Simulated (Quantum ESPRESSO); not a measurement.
# LiVS2: parallel and opposed starts, part 2 of 2

Aim: find out which collinear order of LiVS2 costs least.

Quantum ESPRESSO 7.5; PBEsol; plane waves with GBRV 1.5 PBEsol potentials, no spin-orbit coupling.

So far, largest spin moment in the atom's sphere (μB): step 2 (run 1 (ferro +)) 1.29.

## (3) Run 2, typed as antiferro q=(0,1/2,0) +−

This order needs a doubled cell of 8 atoms. The wavevector q is in fractions of the reciprocal vectors of the crystal's primitive cell, as the cells of these inputs are built from it; moments change sign between cells as cos(2π q·R).

The input, pw.py:

```python
from ase import Atoms
from ase.calculators.espresso import Espresso, EspressoProfile

atoms = Atoms(['Li', 'Li', 'V', 'V', 'S', 'S', 'S', 'S'],
    cell=[[3.3803, 0.0, 0.0],
         [-3.3803, 5.85485134, 0.0],
         [0.0, 0.0, 6.1381]],
    scaled_positions=[[0.0, 0.0, 0.5],
         [0.0, 0.5, 0.5],
         [0.0, 0.0, 0.0],
         [0.0, 0.5, 0.0],
         [0.33333333, 0.33333333, 0.235],
         [0.33333333, 0.83333333, 0.235],
         [0.66666667, 0.16666667, 0.765],
         [0.66666667, 0.66666667, 0.765]],
    pbc=True,
    magmoms=[0.0, 0.0, 2.0, -2.0, 0.0, 0.0, 0.0, 0.0])
input_data = {
    'control': {'calculation': 'scf', 'prefix': 'pwscf', 'outdir': './tmp', 'disk_io': 'nowf'},
    'system': {'ecutwfc': 40.0, 'ecutrho': 280.0, 'nbnd': 39, 'occupations': 'smearing', 'smearing': 'fd', 'degauss': 0.00367493, 'nspin': 2},
    'electrons': {'conv_thr': 1.6e-08, 'electron_maxstep': 150, 'mixing_beta': 0.3},
}
atoms.calc = Espresso(
    profile=EspressoProfile(command='mpirun -n 2 pw.x -nk 2', pseudo_dir='pseudo'),
    pseudopotentials={'Li': 'li_pbesol_v1.4.uspp.F.UPF', 'V': 'v_pbesol_v1.4.uspp.F.UPF', 'S': 's_pbesol_v1.4.uspp.F.UPF'},
    input_data=input_data,
    kpts=(8, 4, 4),
    koffset=(0, 0, 0))
atoms.get_potential_energy()
energy = atoms.calc.results['free_energy']
print(f'free energy: {energy:.6f} eV')
print('site moments (muB):', atoms.get_magnetic_moments().round(3))
```

The input, espresso.pwi:

```
&CONTROL
   calculation      = 'scf'
   outdir           = './tmp'
   prefix           = 'pwscf'
   disk_io          = 'nowf'
   pseudo_dir       = 'pseudo'
/
&SYSTEM
   nbnd             = 39
   ecutwfc          = 40.0
   ecutrho          = 280.0
   occupations      = 'smearing'
   degauss          = 0.00367493
   smearing         = 'fd'
   nspin            = 2
   starting_magnetization(1) = 0.0
   starting_magnetization(2) = 2.0
   starting_magnetization(3) = -2.0
   starting_magnetization(4) = 0.0
   ntyp             = 4
   nat              = 8
   ibrav            = 0
/
&ELECTRONS
   electron_maxstep = 150
   conv_thr         = 1.6e-08
   mixing_beta      = 0.3
/
&IONS
/
&CELL
/
&FCP
/
&RISM
/
ATOMIC_SPECIES
Li  6.94 li_pbesol_v1.4.uspp.F.UPF
V  50.9415 v_pbesol_v1.4.uspp.F.UPF
V1 50.9415 v_pbesol_v1.4.uspp.F.UPF
S  32.06 s_pbesol_v1.4.uspp.F.UPF

K_POINTS automatic
8 4 4  0 0 0

CELL_PARAMETERS angstrom
3.38030000000000 0.00000000000000 0.00000000000000
-3.38030000000000 5.85485134000000 0.00000000000000
0.00000000000000 0.00000000000000 6.13810000000000

ATOMIC_POSITIONS angstrom
Li  0.0000000000 0.0000000000 3.0690500000  
Li  -1.6901500000 2.9274256700 3.0690500000  
V  0.0000000000 0.0000000000 0.0000000000  
V1 -1.6901500000 2.9274256700 0.0000000000  
S  -0.0000000000 1.9516170938 1.4424535000  
S  -1.6901500000 4.8790427638 1.4424535000  
S  1.6901500000 0.9758085762 4.6956465000  
S  0.0000000000 3.9032342462 4.6956465000
```

Command:

```console
> OMP_NUM_THREADS=1 python3 pw.py > pw.log
```

The program printed:

```text
[banner, memory and clock lines left out]
free energy: -5652.182376 eV
site moments (muB): [-1.000e-03  1.000e-03  1.313e+00 -1.313e+00  3.000e-03 -3.000e-03
 -3.000e-03  3.000e-03]

--- espresso.pwo ---
Program PWSCF v.7.5 starts

Warning: card &CELL ignored
Warning: card &FCP ignored
Warning: card &RISM ignored

     Message from routine setup:
     using ibrav=0 with symmetry is DISCOURAGED, use correct ibrav instead

     bravais-lattice index     =            0
     lattice parameter (alat)  =       6.3878  a.u.
     unit-cell volume          =     819.7882 (a.u.)^3
     number of atoms/cell      =            8
     number of atomic types    =            4
     number of electrons       =        56.00
     number of Kohn-Sham states=           39
     kinetic-energy cutoff     =      40.0000  Ry
     charge density cutoff     =     280.0000  Ry
     scf convergence threshold =      1.6E-08
     mixing beta               =       0.3000
     number of iterations used =            8  plain     mixing
     Exchange-correlation= SLA  PW   PSX  PSC
                           (   1   4  10   8   0   0   0)

     celldm(1)=   6.387841  celldm(2)=   0.000000  celldm(3)=   0.000000
     celldm(4)=   0.000000  celldm(5)=   0.000000  celldm(6)=   0.000000

     crystal axes: (cart. coord. in units of alat)
               a(1) = (   1.000000   0.000000   0.000000 )
               a(2) = (  -1.000000   1.732051   0.000000 )
               a(3) = (   0.000000   0.000000   1.815845 )

     reciprocal axes: (cart. coord. in units 2 pi/alat)
               b(1) = (  1.000000  0.577350 -0.000000 )
               b(2) = (  0.000000  0.577350  0.000000 )
               b(3) = (  0.000000 -0.000000  0.550708 )

     PseudoPot. # 1 for Li read from file:
     li_pbesol_v1.4.uspp.F.UPF
     Pseudo is Ultrasoft, Zval =  3.0

     PseudoPot. # 2 for V  read from file:
     v_pbesol_v1.4.uspp.F.UPF
     Pseudo is Ultrasoft + core correction, Zval = 13.0

     PseudoPot. # 3 for V  read from file:
     v_pbesol_v1.4.uspp.F.UPF
     Pseudo is Ultrasoft + core correction, Zval = 13.0

     PseudoPot. # 4 for S  read from file:
     s_pbesol_v1.4.uspp.F.UPF
     Pseudo is Ultrasoft + core correction, Zval =  6.0

     atomic species   valence    mass     pseudopotential
     Li                3.00     6.94000     Li( 1.00)
     V                13.00    50.94150     V ( 1.00)
     V1               13.00    50.94150     V ( 1.00)
     S                 6.00    32.06000     S ( 1.00)

     Starting magnetic structure
     atomic species   magnetization
     Li              0.000
     V               0.154
     V1             -0.154
     S               0.000

      4 Sym. Ops., with inversion, found

   Cartesian axes

     site n.     atom                  positions (alat units)
         1        Li     tau(   1) = (   0.0000000   0.0000000   0.9079224  )
         2        Li     tau(   2) = (  -0.5000000   0.8660254   0.9079224  )
         3        V      tau(   3) = (   0.0000000   0.0000000   0.0000000  )
         4        V1     tau(   4) = (  -0.5000000   0.8660254   0.0000000  )
         5        S      tau(   5) = (  -0.0000000   0.5773503   0.4267235  )
         6        S      tau(   6) = (  -0.5000000   1.4433757   0.4267235  )
         7        S      tau(   7) = (   0.5000000   0.2886751   1.3891212  )
         8        S      tau(   8) = (   0.0000000   1.1547005   1.3891212  )

     number of k points=    46  Fermi-Dirac smearing, width (Ry)=  0.0037
                       cart. coord. in units 2pi/alat
        k(    1) = (   0.0000000   0.0000000   0.0000000), wk =   0.0078125
        k(    2) = (   0.0000000   0.0000000   0.1376770), wk =   0.0156250
        k(    3) = (   0.0000000   0.0000000  -0.2753539), wk =   0.0078125
        k(    4) = (   0.0000000   0.1443376   0.0000000), wk =   0.0156250
        k(    5) = (   0.0000000   0.1443376   0.1376770), wk =   0.0156250
        [... 41 further k-points ...]

     Dense  grid:    64773 G-vectors     FFT dimensions: (  36,  72,  64)

     Smooth grid:    28039 G-vectors     FFT dimensions: (  25,  54,  48)

     Check: negative core charge=   -0.000001
     Generating pointlists ...
     new r_m :   0.3100 (alat units)  1.9804 (a.u.) for type    1
     new r_m :   0.2961 (alat units)  1.8917 (a.u.) for type    2
     new r_m :   0.2961 (alat units)  1.8917 (a.u.) for type    3
     new r_m :   0.2961 (alat units)  1.8917 (a.u.) for type    4

     Initial potential from superposition of free atoms

     starting charge      55.0960, renormalised to      56.0000

     negative rho (up, down):  9.716E-04 9.716E-04
     Starting wfcs are   46 randomized atomic wfcs

     Self-consistent Calculation

     iteration #  1     ecut=    40.00 Ry     beta= 0.30
     Davidson diagonalization with overlap
     ethr =  1.00E-02,  avg # of iterations =  4.4

     negative rho (up, down):  1.201E-03 1.201E-03

     total energy              =    -414.45713188 Ry
     estimated scf accuracy    <       3.09990080 Ry

     total magnetization       =     0.00 Bohr mag/cell
     absolute magnetization    =     2.12 Bohr mag/cell

     iteration #  2     ecut=    40.00 Ry     beta= 0.30
     Davidson diagonalization with overlap
     ethr =  5.54E-03,  avg # of iterations =  2.3

     negative rho (up, down):  1.036E-03 1.037E-03

     total energy              =    -414.56700421 Ry
     estimated scf accuracy    <       6.30325710 Ry

     total magnetization       =     0.00 Bohr mag/cell
     absolute magnetization    =     3.99 Bohr mag/cell

     [... further iterations left out ...]

     iteration # 15     ecut=    40.00 Ry     beta= 0.30
     Davidson diagonalization with overlap
     ethr =  9.83E-10,  avg # of iterations =  2.3

     negative rho (up, down):  1.103E-03 1.103E-03

     total energy              =    -415.42777862 Ry
     estimated scf accuracy    <       0.00000012 Ry

     total magnetization       =    -0.00 Bohr mag/cell
     absolute magnetization    =     3.34 Bohr mag/cell

     iteration # 16     ecut=    40.00 Ry     beta= 0.30
     Davidson diagonalization with overlap
     ethr =  2.09E-10,  avg # of iterations =  2.0

     negative rho (up, down):  1.103E-03 1.103E-03

     Magnetic moment per site  (integrated on atomic sphere of radius R)
     atom   1 (R=0.310)  charge=  2.3778  magn= -0.0013
     atom   2 (R=0.310)  charge=  2.3778  magn=  0.0013
     atom   3 (R=0.296)  charge= 10.7999  magn=  1.3131
     atom   4 (R=0.296)  charge= 10.7999  magn= -1.3130
     atom   5 (R=0.296)  charge=  4.2056  magn=  0.0029
     atom   6 (R=0.296)  charge=  4.2056  magn= -0.0029
     atom   7 (R=0.296)  charge=  4.2056  magn= -0.0029
     atom   8 (R=0.296)  charge=  4.2056  magn=  0.0029

     End of self-consistent calculation

     [... lines left out ...]
     the Fermi energy is     8.8976 ev

!    total energy              =    -415.42777864 Ry
     estimated scf accuracy    <          7.6E-09 Ry
     smearing contrib. (-TS)   =      -0.00332589 Ry
     internal energy E=F+TS    =    -415.42445275 Ry

     The total energy is F=E-TS. E is the sum of the following terms:
     one-electron contribution =    -211.27843555 Ry
     hartree contribution      =     123.26683940 Ry
     xc contribution           =     -79.24056016 Ry
     ewald contribution        =    -248.17229644 Ry

     total magnetization       =     0.00 Bohr mag/cell
     absolute magnetization    =     3.35 Bohr mag/cell

     convergence has been achieved in  16 iterations
```

The job ended after 2.7 min (2 MPI ranks of Arm Neoverse V2, shared host; peak memory 0.71 GiB).

Spin moment in the atom's sphere by atom:

```csv
atom,spin moment in the atom's sphere (μB)
Li1,0.00
Li2,0.00
V3,1.31
V4,-1.31
S5,0.00
S6,0.00
S7,0.00
S8,0.00
```

Read from the output:

```yaml
smearing_term_ts: 0.04525 eV
magnetization: 0 μB
absolute_magnetization: 3.345 μB
final_state: antiferromagnetic
```

## (4) Run 3 (antiferro q=(0,0,1/2) +−)

This order needs a doubled cell of 8 atoms.

pw.py: that of step 3 with these lines changed.

```diff
@@ -5,12 +5,12 @@
     cell=[[3.3803, 0.0, 0.0],
-         [-3.3803, 5.85485134, 0.0],
-         [0.0, 0.0, 6.1381]],
-    scaled_positions=[[0.0, 0.0, 0.5],
-         [0.0, 0.5, 0.5],
+         [-1.69015, 2.92742567, 0.0],
+         [0.0, 0.0, 12.2762]],
+    scaled_positions=[[0.0, 0.0, 0.25],
+         [0.0, 0.0, 0.75],
          [0.0, 0.0, 0.0],
-         [0.0, 0.5, 0.0],
-         [0.33333333, 0.33333333, 0.235],
-         [0.33333333, 0.83333333, 0.235],
-         [0.66666667, 0.16666667, 0.765],
-         [0.66666667, 0.66666667, 0.765]],
+         [0.0, 0.0, 0.5],
+         [0.33333333, 0.66666667, 0.1175],
+         [0.33333333, 0.66666667, 0.6175],
+         [0.66666667, 0.33333333, 0.3825],
+         [0.66666667, 0.33333333, 0.8825]],
     pbc=True,
@@ -26,3 +26,3 @@
     input_data=input_data,
-    kpts=(8, 4, 4),
+    kpts=(8, 8, 2),
     koffset=(0, 0, 0))
```

Command:

```console
> OMP_NUM_THREADS=1 python3 pw.py > pw.log
```

The program printed:

```text
     [... lines left out ...]
free energy: -5651.955535 eV
site moments (muB): [ 0.     0.     1.28  -1.28  -0.002  0.002  0.002 -0.002]
--- espresso.pwo ---
Program PWSCF v.7.5 starts
     [... lines left out ...]
     number of atoms/cell      =            8
     [... lines left out ...]
     number of electrons       =        56.00
     number of Kohn-Sham states=           39
     kinetic-energy cutoff     =      40.0000  Ry
     charge density cutoff     =     280.0000  Ry
     scf convergence threshold =      1.6E-08
     [... lines left out ...]
     12 Sym. Ops., with inversion, found
     [... lines left out ...]
     number of k points=    20  Fermi-Dirac smearing, width (Ry)=  0.0037
     [... lines left out ...]
     iteration # 27     ecut=    40.00 Ry     beta= 0.30
     [... lines left out ...]
     Magnetic moment per site  (integrated on atomic sphere of radius R)
     atom   1 (R=0.310)  charge=  2.3784  magn=  0.0000
     atom   2 (R=0.310)  charge=  2.3784  magn=  0.0000
     atom   3 (R=0.296)  charge= 10.7973  magn=  1.2795
     atom   4 (R=0.296)  charge= 10.7979  magn= -1.2797
     atom   5 (R=0.296)  charge=  4.2089  magn= -0.0020
     atom   6 (R=0.296)  charge=  4.2085  magn=  0.0020
     atom   7 (R=0.296)  charge=  4.2085  magn=  0.0020
     atom   8 (R=0.296)  charge=  4.2089  magn= -0.0020
     [... lines left out ...]
     the Fermi energy is     9.0170 ev
!    total energy              =    -415.41110607 Ry
     estimated scf accuracy    <          4.0E-09 Ry
     smearing contrib. (-TS)   =      -0.00502446 Ry
     [... lines left out ...]
     total magnetization       =    -0.00 Bohr mag/cell
     absolute magnetization    =     3.25 Bohr mag/cell
     convergence has been achieved in  27 iterations
```

Elapsed: 1.9 min, on 2 MPI ranks; peak memory 0.6 GiB.

Spin moment in the atom's sphere by atom:

```csv
atom,spin moment in the atom's sphere (μB)
Li1,0.00
Li2,0.00
V3,1.28
V4,-1.28
S5,0.00
S6,0.00
S7,0.00
S8,0.00
```

Read from the output:

```yaml
smearing_term_ts: 0.06836 eV
magnetization: 0 μB
absolute_magnetization: 3.25 μB
final_state: antiferromagnetic
```

## (5) Run 4 (antiferro q=(0,1/2,1/2) +−)

This order needs a doubled cell of 8 atoms.

pw.py: that of step 4 with these lines changed.

```diff
@@ -5,12 +5,12 @@
     cell=[[3.3803, 0.0, 0.0],
-         [-1.69015, 2.92742567, 0.0],
-         [0.0, 0.0, 12.2762]],
-    scaled_positions=[[0.0, 0.0, 0.25],
-         [0.0, 0.0, 0.75],
+         [-3.3803, 5.85485134, 0.0],
+         [-1.69015, 2.92742567, 6.1381]],
+    scaled_positions=[[0.0, 0.75, 0.5],
+         [0.0, 0.25, 0.5],
          [0.0, 0.0, 0.0],
-         [0.0, 0.0, 0.5],
-         [0.33333333, 0.66666667, 0.1175],
-         [0.33333333, 0.66666667, 0.6175],
-         [0.66666667, 0.33333333, 0.3825],
-         [0.66666667, 0.33333333, 0.8825]],
+         [0.0, 0.5, 0.0],
+         [0.33333333, 0.21583333, 0.235],
+         [0.33333333, 0.71583333, 0.235],
+         [0.66666667, 0.78416667, 0.765],
+         [0.66666667, 0.28416667, 0.765]],
     pbc=True,
@@ -26,3 +26,3 @@
     input_data=input_data,
-    kpts=(8, 8, 2),
+    kpts=(8, 4, 4),
     koffset=(0, 0, 0))
```

Command:

```console
> OMP_NUM_THREADS=1 python3 pw.py > pw.log
```

The program printed:

```text
     [... lines left out ...]
free energy: -5652.175119 eV
site moments (muB): [-0.    -0.     1.299 -1.299  0.002 -0.002  0.002 -0.002]
--- espresso.pwo ---
Program PWSCF v.7.5 starts
     [... lines left out ...]
     number of atoms/cell      =            8
     [... lines left out ...]
     number of electrons       =        56.00
     number of Kohn-Sham states=           39
     kinetic-energy cutoff     =      40.0000  Ry
     charge density cutoff     =     280.0000  Ry
     scf convergence threshold =      1.6E-08
     [... lines left out ...]
      4 Sym. Ops., with inversion, found
     [... lines left out ...]
     number of k points=    56  Fermi-Dirac smearing, width (Ry)=  0.0037
     [... lines left out ...]
     iteration # 17     ecut=    40.00 Ry     beta= 0.30
     [... lines left out ...]
     Magnetic moment per site  (integrated on atomic sphere of radius R)
     atom   1 (R=0.310)  charge=  2.3780  magn= -0.0000
     atom   2 (R=0.310)  charge=  2.3780  magn= -0.0000
     atom   3 (R=0.296)  charge= 10.7990  magn=  1.2988
     atom   4 (R=0.296)  charge= 10.7990  magn= -1.2988
     atom   5 (R=0.296)  charge=  4.2052  magn=  0.0017
     atom   6 (R=0.296)  charge=  4.2052  magn= -0.0017
     atom   7 (R=0.296)  charge=  4.2052  magn=  0.0017
     atom   8 (R=0.296)  charge=  4.2052  magn= -0.0017
     [... lines left out ...]
     the Fermi energy is     8.8897 ev
!    total energy              =    -415.42724521 Ry
     estimated scf accuracy    <          1.0E-08 Ry
     smearing contrib. (-TS)   =      -0.00345636 Ry
     [... lines left out ...]
     total magnetization       =     0.00 Bohr mag/cell
     absolute magnetization    =     3.31 Bohr mag/cell
     convergence has been achieved in  17 iterations
```

It took 3.9 min on 2 MPI ranks; peak memory 0.76 GiB.

Read from the output:

- smearing term TS: 0.04703 eV
- magnetization: 0 μB
- absolute magnetization: 3.306 μB
- final state: antiferromagnetic
- largest moment: 1.299 μB

## (6) Run 5 (no spin polarisation)

The input, pw.py:

```python
from ase import Atoms
from ase.calculators.espresso import Espresso, EspressoProfile

atoms = Atoms(['Li', 'V', 'S', 'S'],
    cell=[[3.3803, 0.0, 0.0],
         [-1.69015, 2.92742567, 0.0],
         [0.0, 0.0, 6.1381]],
    scaled_positions=[[0.0, 0.0, 0.5],
         [0.0, 0.0, 0.0],
         [0.33333333, 0.66666667, 0.235],
         [0.66666667, 0.33333333, 0.765]],
    pbc=True)
input_data = {
    'control': {'calculation': 'scf', 'prefix': 'pwscf', 'outdir': './tmp', 'disk_io': 'nowf'},
    'system': {'ecutwfc': 40.0, 'ecutrho': 280.0, 'nbnd': 22, 'occupations': 'smearing', 'smearing': 'fd', 'degauss': 0.00367493},
    'electrons': {'conv_thr': 8e-09, 'electron_maxstep': 150, 'mixing_beta': 0.3},
}
atoms.calc = Espresso(
    profile=EspressoProfile(command='mpirun -n 2 pw.x -nk 2', pseudo_dir='pseudo'),
    pseudopotentials={'Li': 'li_pbesol_v1.4.uspp.F.UPF', 'V': 'v_pbesol_v1.4.uspp.F.UPF', 'S': 's_pbesol_v1.4.uspp.F.UPF'},
    input_data=input_data,
    kpts=(8, 8, 4),
    koffset=(0, 0, 0))
atoms.get_potential_energy()
energy = atoms.calc.results['free_energy']
print(f'free energy: {energy:.6f} eV')
```

Command:

```console
> OMP_NUM_THREADS=1 python3 pw.py > pw.log
```

The program printed:

```text
     [... lines left out ...]
free energy: -2825.992802 eV
--- espresso.pwo ---
Program PWSCF v.7.5 starts
     [... lines left out ...]
     number of atoms/cell      =            4
     [... lines left out ...]
     number of electrons       =        28.00
     number of Kohn-Sham states=           22
     kinetic-energy cutoff     =      40.0000  Ry
     charge density cutoff     =     280.0000  Ry
     scf convergence threshold =      8.0E-09
     [... lines left out ...]
     12 Sym. Ops., with inversion, found
     [... lines left out ...]
     number of k points=    35  Fermi-Dirac smearing, width (Ry)=  0.0037
     [... lines left out ...]
     iteration # 14     ecut=    40.00 Ry     beta= 0.30
     [... lines left out ...]
     the Fermi energy is     9.1033 ev
!    total energy              =    -207.70665806 Ry
     estimated scf accuracy    <          1.1E-09 Ry
     smearing contrib. (-TS)   =      -0.00161610 Ry
     [... lines left out ...]
     convergence has been achieved in  14 iterations
```

Wall time 14 s (2 MPI ranks); peak memory 0.34 GiB; 28 s of CPU time.

Read from the output:

- smearing term TS: 0.02199 eV
- final state: non-magnetic (no spin polarisation)

## (7) Energies of the orders

An order is kept where moments of 0.15 μB or more survive with the typed signs; meshes match where a doubled cell samples the same k points as the first cell.

Orders:

```csv
start,final state,typed order kept,energy over the lowest (meV a seeded atom),largest site moment (μB),net moment (μB a cell of the first run),mesh matched,CPU time (s)
ferro +,ferromagnetic,yes,111.7,1.293,1.562,yes,65.24
"antiferro q=(0,1/2,0) +-",antiferromagnetic,yes,0,1.313,0,yes,324.5
"antiferro q=(0,0,1/2) +-",antiferromagnetic,yes,113.4,1.28,0,yes,228.5
"antiferro q=(0,1/2,1/2) +-",antiferromagnetic,yes,3.629,1.299,0,no,469
no spin polarisation,non-magnetic,-,98.39,0,0,yes,28.03
```

## (8) Summary of results

| Item | Value |
| --- | --- |
| lowest state found | antiferromagnetic (from antiferro q=(0,1/2,0) +-) |
| largest site moment | 1.31 μB |
| next state with moments | antiferromagnetic, 3.63 meV a seeded atom higher |
| state without moments | 98.4 meV a seeded atom higher |

In words: The k meshes of the cells are not all equivalent, which blurs small differences. Only these 5 starts were compared; other wavevectors, canted and longer-period orders were not. No Hubbard term acts here. In such compounds local and semilocal functionals without one often delocalise the d electrons, and can shrink or lose moments and miss the size, sign and order of the couplings.

[Logs and program files are shortened in this print: banners, set-up blocks, solver, clock and traceback lines can be left out without a mark of their own.]

[Logs are printed without paths, hosts, clocks, repeated set-up lines and the standing remarks that a program may print on its own settings, such as how far it seeks lower states.]

[Hosts, paths, dates, database ids (printed as entryN), source tags and the programs' standing remarks are cut or masked in the printed files.]

[Where a cell is said to come from a database of computed structures, the database is the Materials Project.]
